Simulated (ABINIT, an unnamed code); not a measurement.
Planning a run of ABINIT 10.8.3 on NaCoO2 (R-3m). The input:

```
acell 3*1.0 Angstrom
rprim 
  1.440684582185 0.831779631315 5.146655142004
  -1.440684582185 0.831779631315 5.146655142004
  0.000000000000 -1.663559262711 5.146655141991
ntypat 3
znucl 11 27 8
natom 4
typat 1 2 3 3
xred 
  0.000000000000 0.000000000000 0.000000000000
  0.500000000000 0.500000000000 0.500000000000
  0.230592940000 0.230592940000 0.230592940000
  0.769407060000 0.769407060000 0.769407060000
pp_dirpath "pseudos"
pseudos "Na.upf, Co.upf, O.upf"
ecut 42
ngkpt 4 4 4
nshiftk 1
shiftk 0 0 0
kptopt 1
chksymbreak 0
istwfk *1
occopt 1
irdwfk 1
optdriver 99
bs_calctype 1
mbpt_sciss 1.038 eV
bs_loband 14
nband 21
bs_exchange_term 1
bs_coulomb_term 11
bs_coupling 1
bs_algorithm 1
bs_freq_mesh 0 6 0.05 eV
zcut 0.15 eV
ecuteps 3.6
ecutwfn 21
inclvkb 2
irdscr 1
indata_prefix "in"
outdata_prefix "out"
tmpdata_prefix "tmp"
```

```sh
OMP_NUM_THREADS=1 mpirun -n 4 abinit run.abi > log
```

How long will it take on 4 MPI ranks of Arm Neoverse V1, shared host, and how much memory?

It took 78 s; on shared hardware allow 39 s to 2.6 min. Peak host memory was 0.53 GiB.

The kernel grows as the square of the matrix size, and full diagonalisation as its cube.

[Paths, hosts, dates, memory and timing lines, banners, echoed tables and standing remarks are left out of the program output.]

[Logs are printed without paths, hosts, clocks, repeated set-up lines and the standing remarks that a program may print on its own settings, such as how far it seeks lower states.]

[Runs of the session that timed out or met a known fault of the program may be left out.]

[Hosts, paths, dates, database ids (printed as entryN), source tags and the programs' standing remarks are cut or masked in the printed files.]

[G0W0 gaps are taken among the corrected bands and points alone; a level outside them can change the order at an edge.]

[Where the unnamed code stands beside ABINIT at settings called matched, ABINIT's density can come from a denser mesh and the files from another edition; pairs whose starting gaps differed by over 0.03 eV were left out, so agreement reads better than it is.]
